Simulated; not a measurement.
Records of electronic-structure calculations. Some values are withheld and marked by numbers in brackets.

**GdNi: which magnetic order is lowest**

It takes space group Cmcm (No. 63, orthorhombic). The conventional cell has a = 3.778 Å, b = 10.365 Å, c = 4.221 Å, α = 90.00°, β = 90.00°, γ = 90.00°. Nearest to Gd lie 7 Ni at 2.90 to 2.99 Å. Nearest to Ni lie 2 Ni at 2.58 Å and 7 Gd at 2.90 to 2.99 Å. Farther neighbours are not listed.

* method: PBE with U = 6 eV on Gd f; plane-wave spin-polarised DFT, collinear, default PAW files, self-consistent single point (and 2 further levels or steps)
* program: unnamed code
* settings of one run: cutoff 420 eV, 10×10×10 k-mesh, Fermi-Dirac occupations, smearing width 0.05 eV, search for lower states off, start orbitals atoms
* cost: 6 runs, 55 min in all on 2 threads of Arm Neoverse N1, shared host (the runs of this entry)
* notes: In doubt: couplings from runs with rigid moments are approximate, which bears on exchange couplings and what follows from them. The program’s warnings: filled band counts differ across k points. Functional: PBE with U = 6 eV on Gd f. The cell is a database entry; whether it is the phase that this substance takes at low temperature was not checked, so the results belong to this structure alone. The program’s own search for lower states was off in the run that this rests on. The 4f shell is half filled, so it carries no orbital moment to first order.
* lowest state found: ferromagnetic (initial ferro ++++)
* largest site moment in that state: [1]
* net moment a cell in that state: 14.7 μB
* next state: antiferromagnetic, 16.7 meV a magnetic atom higher

Q: Give the missing entries.

[1] largest site moment in that state (GdNi): 7.13 μB. Of the runs that finished, the ferromagnetic state from the start «ferro ++++» lies lowest, with moments up to 7.13 μB, 17 meV a magnetic atom below the next, an antiferromagnetic state.

[Hosts, paths, dates, database ids (printed as entryN), source tags and the programs' standing remarks are cut or masked in the printed files.]

[Where a cell is said to come from a database of computed structures, the database is the Materials Project.]
